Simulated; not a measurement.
# Cs_K (+1) in a 80-atom cell of KTaO3 (Pm-3m)

Aim: the structure, spin and electronic states of Cs_K in KTaO3 (Pm-3m) with charge +1. The model is a cell of 80 host atoms with 1 K taken out and 1 Cs put in.

Main program and level: unnamed code; plane-wave PAW DFT, LDA; relaxation and single points of a defect supercell at fixed charge in a uniform background.

Report form: the programs' logs are mostly left out.

## (1) Starting point

The cell holds 80 atoms: 15 K, 16 Ta, 48 O and 1 Cs. Cell: a = 11.178 Å, b = 11.178 Å, c = 11.178 Å, α = 60.0°, β = 60.0°, γ = 60.0°. It derives from KTaO3 (space group Pm-3m). Nearest the centre at fractional (0.375, 0.875, 0.375): Cs22 at 0.00 Å, O7 at 2.79 Å, O10 at 2.79 Å, O6 at 2.79 Å, O28 at 2.79 Å, O29 at 2.79 Å, O38 at 2.79 Å, O35 at 2.79 Å. The cell carries charge +1.

The host's dielectric constants go in as inputs: 5.45 for the electrons alone, 231.95 with the ions, computed on the host (DFPT, LDA).

The cell's shortest repeat is 11.2 Å.

The run is spin-polarised, with the moment locked to 1 μB.

## (2) Relaxation, LDA

Random displacements of about 0.08 Å break the site symmetry at the start, so that the relaxation can reach a distorted minimum if there is one. Forces are taken at one point at (¼, ¼, ¼). The cell holds 1 electron fewer than the neutral one, with a uniform background that keeps it neutral on the whole. The electron count is odd, so at least one spin is unpaired; this run locks the moment at 1 μB.

Contents of qp1_M1.relax/input.yaml:

```yaml
crystal:
  lattice:
    - [0.0, 7.90395622, 7.90395622]
    - [7.90395622, 0.0, 7.90395622]
    - [7.90395622, 7.90395622, 0.0]
  atoms:
    - { symbol: K, position: [0.125, 0.125, 0.125] }
    - { symbol: K, position: [0.375, 0.375, 0.375] }
    - { symbol: Ta, position: [0.0, 0.0, 0.0] }
    - { symbol: Ta, position: [0.25, 0.25, 0.25] }
    - { symbol: O, position: [0.125, 0.375, 0.125] }
    - { symbol: O, position: [0.375, 0.125, 0.375] }
    - { symbol: O, position: [0.125, 0.125, 0.375] }
    - { symbol: O, position: [0.375, 0.375, 0.125] }
    - { symbol: O, position: [0.125, 0.375, 0.375] }
    - { symbol: O, position: [0.375, 0.125, 0.125] }
    - { symbol: K, position: [0.125, 0.125, 0.625] }
    - { symbol: K, position: [0.375, 0.375, 0.875] }
    - { symbol: Ta, position: [0.0, 0.0, 0.5] }
    - { symbol: Ta, position: [0.25, 0.25, 0.75] }
    - { symbol: O, position: [0.125, 0.375, 0.625] }
    - { symbol: O, position: [0.375, 0.125, 0.875] }
    - { symbol: O, position: [0.125, 0.125, 0.875] }
    - { symbol: O, position: [0.375, 0.375, 0.625] }
    - { symbol: O, position: [0.125, 0.375, 0.875] }
    - { symbol: O, position: [0.375, 0.125, 0.625] }
    - { symbol: K, position: [0.125, 0.625, 0.125] }
    - { symbol: Cs, position: [0.375, 0.875, 0.375] }
    - { symbol: Ta, position: [0.0, 0.5, 0.0] }
    - { symbol: Ta, position: [0.25, 0.75, 0.25] }
    - { symbol: O, position: [0.125, 0.875, 0.125] }
    - { symbol: O, position: [0.375, 0.625, 0.375] }
    - { symbol: O, position: [0.125, 0.625, 0.375] }
    - { symbol: O, position: [0.375, 0.875, 0.125] }
    - { symbol: O, position: [0.125, 0.875, 0.375] }
    - { symbol: O, position: [0.375, 0.625, 0.125] }
    - { symbol: K, position: [0.125, 0.625, 0.625] }
    - { symbol: K, position: [0.375, 0.875, 0.875] }
    - { symbol: Ta, position: [0.0, 0.5, 0.5] }
    - { symbol: Ta, position: [0.25, 0.75, 0.75] }
    - { symbol: O, position: [0.125, 0.875, 0.625] }
    - { symbol: O, position: [0.375, 0.625, 0.875] }
    - { symbol: O, position: [0.125, 0.625, 0.875] }
    - { symbol: O, position: [0.375, 0.875, 0.625] }
    - { symbol: O, position: [0.125, 0.875, 0.875] }
    - { symbol: O, position: [0.375, 0.625, 0.625] }
    - { symbol: K, position: [0.625, 0.125, 0.125] }
    - { symbol: K, position: [0.875, 0.375, 0.375] }
    - { symbol: Ta, position: [0.5, 0.0, 0.0] }
    - { symbol: Ta, position: [0.75, 0.25, 0.25] }
    - { symbol: O, position: [0.625, 0.375, 0.125] }
    - { symbol: O, position: [0.875, 0.125, 0.375] }
    - { symbol: O, position: [0.625, 0.125, 0.375] }
    - { symbol: O, position: [0.875, 0.375, 0.125] }
    - { symbol: O, position: [0.625, 0.375, 0.375] }
    - { symbol: O, position: [0.875, 0.125, 0.125] }
    - { symbol: K, position: [0.625, 0.125, 0.625] }
    - { symbol: K, position: [0.875, 0.375, 0.875] }
    - { symbol: Ta, position: [0.5, 0.0, 0.5] }
    - { symbol: Ta, position: [0.75, 0.25, 0.75] }
    - { symbol: O, position: [0.625, 0.375, 0.625] }
    - { symbol: O, position: [0.875, 0.125, 0.875] }
    - { symbol: O, position: [0.625, 0.125, 0.875] }
    - { symbol: O, position: [0.875, 0.375, 0.625] }
    - { symbol: O, position: [0.625, 0.375, 0.875] }
    - { symbol: O, position: [0.875, 0.125, 0.625] }
    - { symbol: K, position: [0.625, 0.625, 0.125] }
    - { symbol: K, position: [0.875, 0.875, 0.375] }
    - { symbol: Ta, position: [0.5, 0.5, 0.0] }
    - { symbol: Ta, position: [0.75, 0.75, 0.25] }
    - { symbol: O, position: [0.625, 0.875, 0.125] }
    - { symbol: O, position: [0.875, 0.625, 0.375] }
    - { symbol: O, position: [0.625, 0.625, 0.375] }
    - { symbol: O, position: [0.875, 0.875, 0.125] }
    - { symbol: O, position: [0.625, 0.875, 0.375] }
    - { symbol: O, position: [0.875, 0.625, 0.125] }
    - { symbol: K, position: [0.625, 0.625, 0.625] }
    - { symbol: K, position: [0.875, 0.875, 0.875] }
    - { symbol: Ta, position: [0.5, 0.5, 0.5] }
    - { symbol: Ta, position: [0.75, 0.75, 0.75] }
    - { symbol: O, position: [0.625, 0.875, 0.625] }
    - { symbol: O, position: [0.875, 0.625, 0.875] }
    - { symbol: O, position: [0.625, 0.625, 0.875] }
    - { symbol: O, position: [0.875, 0.875, 0.625] }
    - { symbol: O, position: [0.625, 0.875, 0.875] }
    - { symbol: O, position: [0.875, 0.625, 0.625] }
  host:
    repeats: [2, 2, 2]
    atoms:
      - { symbol: K, position: [0.25, 0.25, 0.25] }
      - { symbol: K, position: [0.75, 0.75, 0.75] }
      # ... 8 more atoms of the perfect host
total_charge: 1
basis:
  ecutwfc: 420
  xc_grid: 2
hamiltonian:
  xc: lda
kpoints:
  mp_grid: { grid: [1, 1, 1], shift: [0.25, 0.25, 0.25] }
magnetization:
  spin_polarized: true
  initial_magnetization: 1
  spin_locking: { lock_magnetization: hard }
scf:
  occupations: { method: fixed }
  max_iter: 80
output:
  forces: true
  charged_corrections:
    epsilon: 5.45
    static_epsilon: 231.95
    defect_position: [0.375, 0.875, 0.375]
relax:
  f_tol: 0.01
  max_steps: 80
  random_displacement: { amplitude: 0.08, seed: 3706 }
checkpoint:
  write: "../qp1_M1.relax.run"
  compress: false
  write_wavefunctions: true
  write_every: 100000
```

The run is started by

```sh
> dft run input.yaml --threads 4 --pin off --max-ram 6594MiB --backend cpu --events-out ev --progress --plain --runs-dir out
```

Wall time 5.6 min (4 threads of Arm Neoverse V2, shared host); peak memory 4.3 GiB.

Relaxation path:

| step | energy less that of the first step (eV) | largest force component (eV/Å) |
| --- | --- | --- |
| 1 | 0.0000 | 3.8475 |
| 2 | -3.0447 | 1.2839 |
| 3 | -3.8541 | 0.1276 |
| 4 | -3.8478 | 0.1186 |
| 5 | -3.8664 | 0.0168 |
| 6 | -3.8667 | 0.0045 |

Relaxation step 4 was tried and not accepted.

The atoms that moved most (Å, from the sites as typed, ahead of the random displacement, the mean shift of all atoms taken out):

| atom | dx | dy | dz | length |
| --- | --- | --- | --- | --- |
| Ta53 | 0.050 | 0.050 | 0.050 | 0.086 |
| O28 | -0.056 | -0.056 | -0.015 | 0.080 |
| O29 | -0.015 | -0.056 | -0.056 | 0.080 |
| O26 | -0.056 | -0.015 | -0.056 | 0.080 |
| Ta64 | 0.027 | 0.051 | 0.051 | 0.076 |
| Ta34 | 0.051 | 0.051 | 0.027 | 0.076 |
| Ta4 | 0.051 | 0.026 | 0.051 | 0.076 |
| Ta54 | 0.040 | 0.040 | 0.040 | 0.069 |

The largest force component ends at 0.0045 eV/Å, within the tolerance of 0.01 eV/Å. The energy fell by 3.87 eV, counted from the randomly displaced start.

Neighbours of Cs22 at the end:

| atom | distance (Å) |
| --- | --- |
| O6 | 2.813 |
| O38 | 2.813 |
| O69 | 2.813 |
| O7 | 2.849 |
| O35 | 2.849 |
| O65 | 2.849 |
| O10 | 2.849 |
| O40 | 2.849 |
| O67 | 2.849 |
| O26 | 2.884 |
| O29 | 2.884 |
| O28 | 2.884 |

## (3) Levels and charges at this geometry

This run also reports how far each state near the gap is spread, and the spin density at the nuclei.

Contents of qp1_M1.point/input.yaml:

```yaml
crystal:
  checkpoint: "../qp1_M1.relax.run"
  host: checkpoint
total_charge: 1
basis:
  ecutwfc: 420
  xc_grid: 2
hamiltonian:
  xc: lda
kpoints:
  mp_grid: { grid: [1, 1, 1], shift: [0.25, 0.25, 0.25] }
magnetization:
  spin_polarized: true
  initial_magnetization: 1
  spin_locking: { lock_magnetization: hard }
scf:
  occupations: { method: fixed }
  max_iter: 80
output:
  forces: true
  eigenvalues: true
  charged_corrections:
    epsilon: 5.45
    static_epsilon: 231.95
    defect_position: [0.375, 0.875, 0.375]
  eigenstates: { localisation: true }
  populations: true
  efg: {}
checkpoint:
  write: "../qp1_M1.point.run"
  compress: false
  write_wavefunctions: false
  write_every: 100000
```

It took 98 s on 4 threads; peak memory 3.8 GiB.

States next to the filling edge at the first k-point, on the run's own zero (eigenstates.tsv). The participation number counts the atoms that a state is spread over, of 80; bands count from 0.

| spin | band | energy (eV) | occupation | participation | largest share on | share |
| --- | --- | --- | --- | --- | --- | --- |
| down | 313 | 8.540 | 1.00 | 49.4 | O55 | 0.02 |
| down | 314 | 8.806 | 1.00 | 43.7 | O47 | 0.03 |
| down | 315 | 8.806 | 1.00 | 43.8 | O75 | 0.04 |
| down | 316 | 8.815 | 1.00 | 43.9 | O57 | 0.04 |
| down | 317 | 8.815 | 1.00 | 44.0 | O55 | 0.04 |
| down | 318 | 8.817 | 1.00 | 49.8 | O46 | 0.02 |
| down | 319 | 8.864 | 0.00 | 49.1 | O26 | 0.02 |
| down | 320 | 11.480 | 0.00 | 37.5 | Ta3 | 0.04 |
| down | 321 | 11.481 | 0.00 | 37.5 | Ta4 | 0.04 |
| down | 322 | 11.522 | 0.00 | 37.6 | Ta53 | 0.05 |
| down | 323 | 11.619 | 0.00 | 35.0 | Ta24 | 0.04 |
| up | 314 | 8.766 | 1.00 | 46.6 | O27 | 0.03 |
| up | 315 | 8.766 | 1.00 | 46.6 | O25 | 0.03 |
| up | 316 | 8.775 | 1.00 | 49.7 | O55 | 0.02 |
| up | 317 | 8.782 | 1.00 | 46.5 | O37 | 0.03 |
| up | 318 | 8.782 | 1.00 | 46.5 | O5 | 0.03 |
| up | 319 | 8.801 | 1.00 | 49.2 | O20 | 0.02 |
| up | 320 | 11.479 | 0.00 | 37.4 | Ta3 | 0.04 |
| up | 321 | 11.479 | 0.00 | 37.4 | Ta4 | 0.04 |
| up | 322 | 11.523 | 0.00 | 37.5 | Ta53 | 0.05 |
| up | 323 | 11.619 | 0.00 | 34.9 | Ta24 | 0.04 |
| up | 324 | 11.655 | 0.00 | 34.7 | Ta53 | 0.04 |

Under LDA at one point at (¼, ¼, ¼), the highest filled state is spin down, spread over 50 of 80 atoms, and the lowest empty one, 0.05 eV above it, is spin down, spread over 49 of 80 atoms.

Valence electrons by atom (Löwdin), nearest atoms first, with the excess over far atoms of the same element, which can also hold differences between inequivalent host sites (the log counts sites from 0):

| atom | distance from the centre (Å) | electrons | excess |
| --- | --- | --- | --- |
| Cs22 | 0.01 | 8.070 | - |
| O69 | 2.82 | 6.724 | 0.014 |
| O6 | 2.82 | 6.724 | 0.014 |
| O38 | 2.83 | 6.724 | 0.014 |
| O65 | 2.85 | 6.725 | 0.015 |
| O67 | 2.85 | 6.725 | 0.015 |
| O10 | 2.85 | 6.725 | 0.015 |
| O40 | 2.85 | 6.725 | 0.015 |

The atoms' spheres hold 0.94 of the 1 μB, none over 0.03 μB.

Contact couplings A = (2/3) μ0 ge μB gN μN ρs / (2S h), for each element's most abundant magnetic isotope:

| atom | isotope | distance from the centre (Å) | contact spin density (e/Å³) | A (MHz) |
| --- | --- | --- | --- | --- |
| Ta24 | 181Ta | 3.37 | -0.144 | -11.6 |
| Ta63 | 181Ta | 6.49 | -0.132 | -10.6 |
| Ta33 | 181Ta | 6.50 | -0.132 | -10.6 |
| Ta3 | 181Ta | 6.49 | -0.132 | -10.6 |
| Ta44 | 181Ta | 6.52 | -0.131 | -10.6 |
| Ta74 | 181Ta | 6.52 | -0.131 | -10.6 |
| Ta14 | 181Ta | 6.52 | -0.131 | -10.6 |
| Ta53 | 181Ta | 3.51 | -0.129 | -10.4 |
| Ta73 | 181Ta | 3.42 | -0.127 | -10.2 |
| Ta13 | 181Ta | 3.42 | -0.127 | -10.2 |

## (4) One more run at this charge

The first relaxation is repeated from another random start, with a change in its input.

Contents of qp1_M1.try0/input.yaml:

```yaml
crystal:
  lattice:
    - [0.0, 7.90395622, 7.90395622]
    - [7.90395622, 0.0, 7.90395622]
    - [7.90395622, 7.90395622, 0.0]
  atoms:
    - { symbol: K, position: [0.125, 0.125, 0.125] }
    - { symbol: K, position: [0.375, 0.375, 0.375] }
[... 3 atom lines left out ...]
    - { symbol: O, position: [0.375, 0.125, 0.375] }
    - { symbol: O, position: [0.125, 0.125, 0.375] }
[... 2 atom lines left out ...]
    - { symbol: O, position: [0.375, 0.125, 0.125] }
[... 11 atom lines left out ...]
    - { symbol: Cs, position: [0.375, 0.875, 0.375] }
[... 3 atom lines left out ...]
    - { symbol: O, position: [0.375, 0.625, 0.375] }
[... 1 atom line left out ...]
    - { symbol: O, position: [0.375, 0.875, 0.125] }
    - { symbol: O, position: [0.125, 0.875, 0.375] }
[... 5 atom lines left out ...]
    - { symbol: O, position: [0.125, 0.875, 0.625] }
[... 2 atom lines left out ...]
    - { symbol: O, position: [0.375, 0.875, 0.625] }
[... 1 atom line left out ...]
    - { symbol: O, position: [0.375, 0.625, 0.625] }
[... 24 atom lines left out ...]
    - { symbol: O, position: [0.625, 0.875, 0.125] }
[... 3 atom lines left out ...]
    - { symbol: O, position: [0.625, 0.875, 0.375] }
[... 10 atom lines left out ...]
    - { symbol: O, position: [0.875, 0.625, 0.625] }
  host:
    repeats: [2, 2, 2]
    atoms:
      - { symbol: K, position: [0.25, 0.25, 0.25] }
      - { symbol: K, position: [0.75, 0.75, 0.75] }
      # ... 8 more atoms of the perfect host
total_charge: 1
basis:
  ecutwfc: 420
  xc_grid: 2
hamiltonian:
  xc: lda
kpoints:
  mp_grid: { grid: [1, 1, 1], shift: [0.25, 0.25, 0.25] }
magnetization:
  spin_polarized: true
  initial_magnetization: 1
  spin_locking: { lock_magnetization: hard }
scf:
  occupations: { method: fixed }
  max_iter: 80
output:
  forces: true
  charged_corrections:
    epsilon: 5.45
    static_epsilon: 231.95
    defect_position: [0.375, 0.875, 0.375]
relax:
  f_tol: 0.2
  max_steps: 40
  random_displacement: { amplitude: 0.08, seed: 3804 }
```

Elapsed: 3.8 min, on 4 threads; peak memory 4 GiB.

The run converged with other settings, drawn as a test and not checked for convergence; the results below rest on the first set.

What was changed: loose forces.

Its energy stands 0.093 eV above that of the sound run.

From the caveats of place-levels on the LDA run of this state at one point at (¼, ¼, ¼), each cut to its opening words:

- charge +1 (1 μB): how wide its charge is, is not read beside other atoms or cores, and a band state would take no correction
- charge +1 (1 μB): a band-filling correction moves a carrier to the host's band edge, which changes its energy by -0.101 eV
- charge +1 (1 μB): its alignment with the host at atomic sites is doubtful: the mean over the far sites moves by +0.0501 eV from their farther parts to their nearer, more than [...]
- charge +1 (1 μB): its displacements don't fall off away from the defect: farther atoms stand 0.017 Å off the host's places

## (5) What came out

* charge: +1
* total moment: 1.00 μB, locked in the input
* energy gained in the first finished relaxation of this state as set up: 3.87 eV, from the randomly displaced start
* largest displacement from the ideal sites: 0.09 Å
* neighbours of Cs22: O 2.81, O 2.81, O 2.81, O 2.85, O 2.85, O 2.85, O 2.85, O 2.85, O 2.85, O 2.88, O 2.88, O 2.88 Å
* move of Cs22 off its site: 0.01 Å
* highest filled state at the first k-point: spin down, spread over 50 of 80 atoms
* lowest empty state at the first k-point: 0.05 eV above it, spin down, spread over 49 of 80 atoms

What this shows: At charge +1 the cell relaxes by 3.87 eV from its start (a figure that depends in part on that start) in its first finished relaxation; after the last one (LDA) atoms stand up to 0.09 Å from the ideal sites; at the first k-point the highest filled state is spread over 50 of 80 atoms and the lowest empty one lies 0.05 eV above it. place-levels (LDA) holds charge +1 at 1 μB, and puts (+1/0) at 0.00 eV (with band filling) above the valence top, with a gap of 2.08 eV. The energy fell by 3.867 eV from the randomly displaced start; against the sites as typed, Ta53 ends farthest off, by 0.09 Å, once the mean shift is taken out. Under LDA at one point at (¼, ¼, ¼), the place-levels run that reads this state adds a band-filling term of -0.10 eV, which it does where it finds carriers beyond a band edge of the host. Under LDA the spin or a carrier reads as spread out; as far as it is, those hyperfine couplings shrink as the cell grows and aren't those of a centre alone. What this leaves open: one k-point off the zone centre stands for the whole zone; the static dielectric constant is over ten times the electronic one, which points to a soft mode and may be far too large; LDA makes the gap too small and tends to spread out bound carriers; spin–orbit coupling, which can matter with heavy atoms, is left out.

[Logs are printed without paths, hosts, clocks, repeated set-up lines and the standing remarks that a program may print on its own settings, such as how far it seeks lower states.]

[Hosts, paths, dates, database ids (printed as entryN), source tags and the programs' standing remarks are cut or masked in the printed files.]

[A defect's name tells the site on which it was built; relaxed atoms can leave that site.]

[For some hosts the program warned that the k-mesh of the response run may be too coarse for force constants and the static dielectric constant; such warnings are not shown here.]
